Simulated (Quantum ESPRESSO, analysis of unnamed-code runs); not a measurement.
Records of electronic-structure calculations.

## MgF2 (P4_2/mnm), nudged elastic band: V_F hop (2.6 Å) (q = 0) (Quantum ESPRESSO)

The cell holds 71 atoms: 24 Mg and 47 F. Cell: a = 9.195 Å, b = 9.195 Å, c = 9.131 Å, α = 90.0°, β = 90.0°, γ = 90.0°. It derives from MgF2 (space group P4_2/mnm). Nearest the centre at fractional (0.500, 0.500, 0.500): F47 at 1.25 Å, Mg67 at 1.54 Å, Mg61 at 1.54 Å, F64 at 2.49 Å, F70 at 2.49 Å, F15 at 2.49 Å, F9 at 2.49 Å, Mg25 at 3.24 Å.

```
method                                  : Quantum ESPRESSO plane-wave DFT, PBEsol, GBRV 1.5 PBEsol potentials; relaxation of all atoms of a defect supercell (and 1 further level or step)
program                                 : Quantum ESPRESSO 7.5
settings of one run                     : cutoff 489.805 eV, 289 bands, potential files F: f_pbesol_v1.4.uspp.F.UPF, Mg: mg_pbesol_v1.4.uspp.F.UPF, valence F: 7.0, Mg: 10.0 e, potential kinds F: us, Mg: us, k points zone centre
cost                                    : 3 runs, 47 min in all on 4 MPI ranks of Arm Neoverse V2, shared host (the runs of this entry)
notes                                   : The program’s warnings: the system is metallic, specify occupations. With an assumed prefactor of 1e13 per second it gives one hop a second along this one path at about 650 K; whether such hops link up through the crystal wasn’t checked. Keep in mind: sampling at the zone centre alone can move energies of charged and open-shell states by tenths of an eV or more in cells of this size; PBEsol makes the gap too small and tends to spread out bound carriers. The cutoff of 36 Ry is under the 40 Ry advised for these potentials.
barrier forward                         : 1.67 eV
barrier backward                        : 1.67 eV
end less start                          : 0.00 eV
hop length                              : 2.50 Å
band iterations, as the log counts them : 9
```

The top of the band lies 1.67 eV above the start and 1.67 eV above the end, which are alike in energy and neighbours. No record shows where the unpaired electron stands at the top, which bears on this barrier.

[Logs are printed without paths, hosts, clocks, repeated set-up lines and the standing remarks that a program may print on its own settings, such as how far it seeks lower states.]

[Hosts, paths, dates, database ids (printed as entryN), source tags and the programs' standing remarks are cut or masked in the printed files.]
